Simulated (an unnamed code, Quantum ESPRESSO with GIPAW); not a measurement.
# Na2CO3: recovering the 23Na shift from two magnetic fields

The line of one Na site of Na2CO3 (atom 1; NaO6; site symmetry -3m) is simulated from calculated parameters (GIPAW shift with PBEsol, against aqueous Na+; field gradient by the unnamed code). Under fast MAS the central transition of 23Na (spin 3/2, |γ|/2π = 11.2688 MHz/T) has its centre of gravity at 7.19 ppm at 9.4 T and at 8.19 ppm at 14.1 T. The cell is the P6_3/mmc form of a database entry, atoms relaxed, static and at 0 K.

**Task.** Recover the isotropic shift and the quadrupolar product P_Q. What does that say of C_Q?

1. The centre of gravity is δ_cg = δ_iso − (3/40) F (P_Q/ν0)² × 10⁶, with F = [I(I+1) − 3/4]/[I²(2I−1)²] = 0.3333: a straight line in 1/ν0².

2. ν0 = 105.93 and 158.89 MHz, so 1/ν0² = 8.9122e-05 and 3.9610e-05 MHz⁻².

3. The slope is (7.19 − 8.19) / (8.9122e-05 − 3.9610e-05) = -2.0197e+04 ppm MHz², and the intercept δ_iso = 8.19 − slope × 3.9610e-05 = 9.0 ppm.

4. P_Q = √(−slope / [(3/40) F × 10⁶]) = 0.90 MHz.

5. P_Q = |C_Q|√(1 + η²/3), so |C_Q| lies between 0.78 (η = 1) and 0.90 MHz (η = 0); the axis through the site fixes η = 0. The calculation has |C_Q| = 0.89 MHz, η_Q = 0.00 and δ_iso = 9.0 ppm. Reading the 9.4 T position as the shift would be off by -1.8 ppm.

Wall times in the study that this comes from, which may hold more runs than are used here (PBEsol, Na2CO3, 12 atoms, k-mesh 5×5×4), on shared hosts:

| program | run | cutoff | hardware | wall time |
| --- | --- | --- | --- | --- |
| unnamed code | SCF and fields at the nuclei | 420 eV | 4 threads of Arm Neoverse V1 | 1.5 s |

Each time is that of one step. Some steps read the files of earlier runs, which need not all be listed here.

[Hosts, paths, dates, database ids (printed as entryN), source tags and the programs' standing remarks are cut or masked in the printed files.]

[This study's Quantum ESPRESSO runs used a patched development version (8.0dev).]
